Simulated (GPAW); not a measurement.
# ZnS: optical spectrum from first principles

Aim: the dielectric function of ZnS, and the optical constants that follow from it. The cell comes from an older database entry, whose edges can differ from later determinations, mostly by under a per cent.

Calculated with GPAW 26.7.0; DFT, PBE, plane-wave PAW (GPAW data sets), scalar-relativistic, RPA, optical limit.

The database entry behind the starting cell differs from later determinations by our own check (about 0.1 % short), so it need not match the best structure at ambient conditions.

## (1) Starting point

The structure is cubic, space group F-43m (No. 216). Conventional cell: a = 5.404 Å, b = 5.404 Å, c = 5.404 Å, α = 90.00°, β = 90.00°, γ = 90.00°. Zn has 4 S at 2.34 Å nearest. Nearest to S lie 4 Zn at 2.34 Å. Farther neighbours and most contacts between anions are not listed.

As a file:

```
Zn S
1.0
     0.00000    2.70200    2.70200
     2.70200    0.00000    2.70200
     2.70200    2.70200    0.00000
Zn S
1 1
Direct
  0.75000 0.75000 0.75000
  0.00000 0.00000 0.00000
```

## (2) Bands for the response

The response needs many more empty bands than the density does.

This step: DFT, PBE, plane-wave PAW (GPAW data sets), scalar-relativistic, bands at fixed density (GPAW 26.7.0).

Input file nscf.py:

```python
from ase.dft.bandgap import bandgap
from gpaw import GPAW, FermiDirac

calc = GPAW('gs.gpw').fixed_density(kpts={'size': (11, 11, 11), 'gamma': True}, nbands=39, convergence={'bands': 33},
                                    occupations=FermiDirac(0.001), txt='nscf.txt')
print('gap (eV)', bandgap(calc, output=None)[0])
print('direct gap (eV)', bandgap(calc, direct=True, output=None)[0])
print('top band over the Fermi level (eV)', min(calc.get_eigenvalues(kpt=k)[32] for k in range(len(calc.get_ibz_k_points()))) - calc.get_fermi_level())
calc.write('full.gpw', mode='all')
```

The run is started by

```console
$ OMP_NUM_THREADS=1 python nscf.py
```

Numbers of over 12 decimals in the logs are rounded to 6 here.

The program printed:

```text
Diagonalizing LCAO Hamiltonian
Converting LCAO to pw mode
convergence criteria:
- Maximum integral of absolute [eigenst]ate change: 4e-08 eV^2 / valence electron
maximum number of iterations: 150

SCF iterations
|iter     |      energy | eigst |  dens |
|iter:   1||             | +3.62 |       |
|iter:   2||             | +2.44 |       |
|iter:   3||             | +1.63 |       |
|iter:   4||             | +1.00 |       |
|iter:   5||             | +0.63 |       |
|iter:   6||             | +0.20 |       |
|iter:   7||             | -0.13 |       |
|iter:   8||             | -0.56 |       |
|iter:   9||             | -0.92 |       |
|iter:  10||             | -1.35 |       |
|iter:  11||             | -1.71 |       |
|iter:  12||             | -2.15 |       |
|iter:  13||             | -2.50 |       |
|iter:  14||             | -2.90 |       |
|iter:  15||             | -3.26 |       |
|iter:  16||             | -3.70 |       |
|iter:  17||             | -4.14 |       |
|iter:  18||             | -4.64 |       |
|iter:  19||             | -5.04 |       |
|iter:  20||             | -5.47 |       |
|iter:  21||             | -5.88 |       |
|iter:  22||             | -6.30 |       |
|iter:  23||             | -6.67 |       |
|iter:  24||             | -7.10 |       |
|iter:  25||             | -7.43c|       |
SCF steps: 25
  __  _  _
 | _ |_)|_||  |
 |__||  | ||/\| - 26.7.0

Versions:
  Python: 3.12.14
  ASE:    3.29.0
  Numpy:  2.5.5
  Scipy:  1.18.1
  Libxc:  7.0.0

Input parameters:
  mode=PW(ecut=550.0),
  convergence={'bands': 33},
  gpts=array([21, 21, 21]),
  kpts=MonkhorstPack(size=(11, 11, 11), gamma=True),
  maxiter=150,
  nbands=39,
  occupations=Occupations(name='fermi-dirac', width=0.001, fixmagmom=False),
  parallel={},
  xc=XC(name='PBE')

--- standard output ---
gap (eV) 2.104846
direct gap (eV) 2.104846
top band over the Fermi level (eV) 32.581084
```

It took 2 min on 1 thread of Arm Neoverse V1, shared host; peak memory 0.2 GiB.

This step gave:

```
gap on the k-mesh      : 2.105 eV
direct gap on the mesh : 2.105 eV
```

## (3) Dielectric function, RPA

Transitions between filled and empty bands, summed over the zone, give the optical response, so mesh, band count and broadening shape it.

The induced potential is part of this response.

This step: DFT, PBE, plane-wave PAW (GPAW data sets), scalar-relativistic, RPA, optical limit (GPAW 26.7.0).

Input file df.py:

```python
from gpaw.response.df import DielectricFunction

df = DielectricFunction('full.gpw', frequencies={'type': 'nonlinear', 'domega0': 0.03, 'omega2': 8},
                        ecut=50,
                        eta=0.12,
                        nbands=33,
                        txt='df.txt')
for direction in ['x']:
    df.get_dielectric_function(xc='RPA', direction=direction, filename=f'df_{direction}.csv')
```

The run is started by

```console
$ OMP_NUM_THREADS=1 python df.py
```

The program printed:

```text
Using integrator: PointIntegrator
NonLinearFrequencyDescriptor(from 0.000 to 54.352 eV, 476 points)
Nonperiodic BCs:  [False False False]
Using integrator: PointIntegrator
NonLinearFrequencyDescriptor(from 0.000 to 54.352 eV, 476 points)
Nonperiodic BCs:  [False False False]

Calculating chi0 body with:
    Ground state adapter containing:
    Number of spins: 1
    Number of kpoints: 1331
    Number of irreducible kpoints: 56
    Number of completely occupied states: 9
    Number of partially occupied states: 9

    Linear response parametrization:
    q_c: [0.0, 0.0, 0.0]
    Number of frequency points: 476
    Planewave cutoff: 50.0
    Number of bands: 33
    Number of planewaves: 27
    Broadening (eta): 0.12

Integrating chi0 body.

Symmetries of q_c:
    Direct symmetries (Uq -> q): 24
    Indirect symmetries (TUq -> q): 24
In total 48 allowed symmetries.

56 groups of equivalent kpoints. 95.792637% reduction.

Integral kind: spectral function

Calculating chi0 optical extensions with:
    Ground state adapter containing:
    Number of spins: 1
    Number of kpoints: 1331
    Number of irreducible kpoints: 56
    Number of completely occupied states: 9
    Number of partially occupied states: 9

    Linear response parametrization:
    Number of frequency points: 476
    Planewave cutoff: 50.0
    Number of bands: 33
    Number of planewaves: 27
    Broadening (eta): 0.12
Integrating chi0 head and wings.

Symmetries of q_c:
    Direct symmetries (Uq -> q): 24
    Indirect symmetries (TUq -> q): 24
In total 48 allowed symmetries.

56 groups of equivalent kpoints. 95.792637% reduction.

Integral kind: spectral function wings
```

It took 8.7 s on 1 thread; peak memory 0.23 GiB.

Numbers from this step:

```
electronic dielectric constant ε∞, mean over x, y and z (by symmetry where fewer were run) : 5.639
main peak of Im epsilon, first axis                                                        : 5.940 eV
```

Some rows of df_x.csv (energy; Re and Im without local fields; Re and Im with them):

```text
0.000000, 6.276427, -0.000000, 5.638628, 0.000000
0.429336, 6.310730, 0.019489, 5.670006, 0.017849
0.878195, 6.425935, 0.043417, 5.775819, 0.040027
1.347938, 6.660519, 0.081131, 5.993558, 0.075981
1.840057, 7.149726, 0.211536, 6.459681, 0.207501
2.356191, 7.545481, 0.420920, 6.798866, 0.417975
2.898142, 7.663519, 1.075026, 6.812735, 1.088180
3.467895, 8.858938, 1.784209, 7.847055, 1.776957
4.067647, 8.586157, 5.154339, 7.384750, 5.010069
4.699832, 7.536996, 7.372929, 6.246240, 6.995446
5.367152, 10.008548, 7.135431, 7.559694, 5.993045
6.072622, 3.357292, 12.119619, 2.820505, 9.432972
6.819608, -1.289248, 6.800652, -1.435361, 5.524407
7.611886, -1.298461, 8.587698, 0.498070, 5.950326
8.453705, -3.071187, 5.193811, -1.352090, 4.741881
9.349861, -2.222422, 3.566756, -1.041261, 3.435002
10.305790, -1.246110, 2.566459, -0.633624, 2.204037
11.327680, -1.392985, 1.594878, -0.901161, 1.704390
12.422601, -1.333274, 1.321191, -0.772262, 1.653314
13.598673, -0.669317, 0.863388, -0.482197, 0.914935
```

Values under the direct gap are tails of Lorentzian lines. Table of Im ε, E ∥ x by photon energy; read off at these points:

photon energy (eV), Im ε, E ∥ x and a bar:
```
    0.000        0.0 
    0.250        0.0 
    0.500        0.0 
    0.750        0.0 
    1.000        0.0 
    1.250        0.1 
    1.500        0.1 
    1.750        0.2 
    2.000        0.5 #
    2.250        0.5 #
    2.500        0.6 ##
    2.750        1.8 #####
    3.000        1.2 ###
    3.250        1.7 #####
    3.500        1.9 #####
    3.750        2.3 #######
    4.000        4.9 ##############
    4.250        3.6 ##########
    4.500        5.6 ################
    4.700        7.0 ####################
    4.750        6.8 ###################
    5.000        4.9 ##############
    5.250        4.7 #############
    5.500        7.1 ####################
    5.750        8.2 #######################
    5.918       10.7 ##############################
    6.000       10.2 #############################
    6.250        9.4 ###########################
    6.441       10.2 #############################
    6.500       10.0 ############################
    6.750        6.1 #################
    7.000        4.4 ############
    7.250        4.2 ############
    7.500        5.9 #################
    7.750        5.5 ###############
    8.000        6.6 ###################
    8.250        5.0 ##############
    8.500        4.5 #############
    8.750        4.6 #############
    9.000        3.3 #########
    9.250        3.3 #########
    9.500        3.3 #########
    9.750        2.5 #######
   10.000        2.3 ######
   10.250        2.2 ######
   10.500        2.5 #######
   10.750        2.4 #######
   11.000        2.1 ######
   11.250        1.8 #####
   11.500        1.8 #####
   11.750        1.5 ####
   12.000        1.6 #####
   12.250        1.7 #####
   12.500        1.5 ####
   12.750        1.3 ####
   13.000        1.3 ####
   13.250        1.4 ####
   13.500        1.0 ###
   13.750        1.0 ###
```

Re ε, E ∥ x against photon energy:

```
photon energy (eV)  Re ε, E ∥ x
               0.0         5.64
               0.5         5.68
               1.0         5.82
               1.5         6.10
               2.0         6.68
               2.5         7.26
               3.0         7.21
               3.5         7.96
               4.0         8.28
               4.5         8.53
               5.0         5.79
               5.5         7.04
               6.0         3.34
               6.5       -0.469
               7.0       -0.448
               7.5         1.28
               8.0       -0.301
               8.5        -1.33
               9.0        -1.59
               9.5        -1.57
              10.0        -1.06
              10.5       -0.524
              11.0       -0.920
              11.5       -0.749
              12.0       -0.480
              12.5       -0.786
              13.0       -0.642
              13.5       -0.620
```

Refractive index n and extinction k against photon energy:

```
photon energy (eV)      n        k
               0.0   2.37        0
               0.5   2.38  0.00440
               1.0   2.41  0.00983
               1.5   2.47   0.0193
               2.0   2.59   0.0884
               2.5   2.70    0.115
               3.0   2.69    0.227
               3.5   2.84    0.339
               4.0   2.99    0.821
               4.5   3.06    0.907
               5.0   2.59    0.948
               5.5   2.92     1.22
               6.0   2.65     1.93
               6.5   2.18     2.29
               7.0   1.41     1.56
               7.5   1.91     1.54
               8.0   1.78     1.86
               8.5   1.30     1.74
               9.0   1.02     1.62
               9.5   1.02     1.62
              10.0  0.859     1.34
              10.5   1.01     1.24
              11.0  0.837     1.27
              11.5  0.766     1.16
              12.0  0.781     1.04
              12.5  0.675     1.11
              13.0  0.644     1.03
              13.5  0.509    0.938
```

The Im ε, E ∥ x has structure finer than the step of the table below, so its rows give means over 0.5 eV, whole bins alone (the curve runs from 0 to 14.0 eV). Peaks (eV: height): without local fields 4.70: 7.37, 5.92: 14.0, 7.50: 9.48; with local fields 4.02: 5.06, 4.70: 7.00, 5.92: 10.7, 8.03: 6.64.

Values under the direct gap are tails of Lorentzian lines. Im ε, E ∥ x against photon energy; means over each step:

```
photon energy (eV)  without local fields  with local fields
               0.5                0.0231             0.0212
               1.0                0.0521             0.0482
               1.5                 0.106              0.101
               2.0                 0.422              0.426
               2.5                 0.865              0.874
               3.0                  1.34               1.36
               3.5                  2.02               2.01
               4.0                  4.15               4.02
               4.5                  5.77               5.42
               5.0                  5.53               5.19
               5.5                  8.45               6.83
               6.0                  12.5               9.56
               6.5                  11.1               9.01
               7.0                  6.44               4.72
               7.5                  8.46               5.41
               8.0                  7.38               5.87
               8.5                  5.24               4.65
               9.0                  3.75               3.70
               9.5                  3.08               3.12
              10.0                  2.47               2.30
              10.5                  2.68               2.41
              11.0                  2.01               2.15
              11.5                  1.61               1.70
              12.0                  1.63               1.61
              12.5                  1.28               1.52
              13.0                  1.13               1.36
              13.5                 0.901               1.05
```

The loss function −Im 1/ε at q → 0, E ∥ x has structure finer than the step of the table below, so its rows give means over 0.5 eV, whole bins alone (the curve runs from 0 to 14.0 eV). Peaks (eV: height): 13.77: 0.937.

Values under the direct gap are tails of Lorentzian lines. Loss function −Im 1/ε at q → 0, E ∥ x against energy loss; means over each step:

energy loss (eV), loss function −Im 1/ε at q → 0, E ∥ x and a bar:
```
      0.5      0.001 
      1.0      0.001 
      1.5      0.003 
      2.0      0.010 
      2.5      0.016 #
      3.0      0.026 #
      3.5      0.031 #
      4.0      0.051 ##
      4.5      0.060 ##
      5.0      0.088 ####
      5.5      0.071 ###
      6.0      0.087 ###
      6.5      0.109 ####
      7.0      0.208 ########
      7.5      0.178 #######
      8.0      0.167 #######
      8.5      0.204 ########
      9.0      0.236 #########
      9.5      0.267 ###########
     10.0      0.364 ###############
     10.5      0.387 ################
     11.0      0.387 ################
     11.5      0.481 ###################
     12.0      0.564 #######################
     12.5      0.550 ######################
     13.0      0.627 #########################
     13.5      0.745 ##############################
```

From ε follow the optical constants at some laser and lamp lines:

```
wavelength (nm)     n      k  R (%)     1/α
           1550  2.40  0.007   16.9   17 µm
           1064  2.43  0.012   17.3  6.9 µm
            633  2.58  0.070   19.5  723 nm
            450  2.62  0.339   20.7  106 nm
            365  2.76  0.312   22.4   93 nm
            308  2.94  0.859   27.7   29 nm
            248  2.59  0.947   24.8   21 nm
```

Below the direct gap, k and the depth come from the tails of the Lorentzian lines, not from transitions.

Rows near the edge hang on the gap, which this functional as a rule makes too small, and phonon-assisted absorption is left out.

## (4) Summary of results

| Item | Value |
| --- | --- |
| electronic dielectric constant ε∞, mean over x, y and z (by symmetry where fewer were run) (RPA) | 5.64 |
| main peak of Im epsilon, first axis | 5.94 eV |

What this shows: At this level (PBE, RPA) ZnS has ε∞ = 5.64 and n = 2.40 at 1550 nm, and Im ε peaks at 5.9 eV. On the mesh the gap is 2.10 eV and the least direct gap 2.10 eV. Local fields change the static value along x from 6.28 to 5.64 (-10 %). Distinct maxima of Im ε, read by a parabola through the highest points, lie at 4.69 eV (7.0), 5.94 eV (11), 6.42 eV (10) and 8.00 eV (6.7). Excitons and phonon-assisted transitions are missing; PBE gaps are as a rule too small, which pulls the onset down and ε∞ up. The sum runs over mesh points, so small or evenly spaced maxima can still be ripples of the mesh. In this version of GPAW the matrix elements of the optical limit are incomplete, which can lower ε − 1 by up to a tenth where first-row anions or d states rule, and shift it by more in d metals.

[Machine, clock and banner lines and Python warnings are left out of the logs.]

[Logs are printed without paths, hosts, clocks, repeated set-up lines and the standing remarks that a program may print on its own settings, such as how far it seeks lower states.]

[Hosts, paths, dates, database ids (printed as entryN), source tags and the programs' standing remarks are cut or masked in the printed files.]
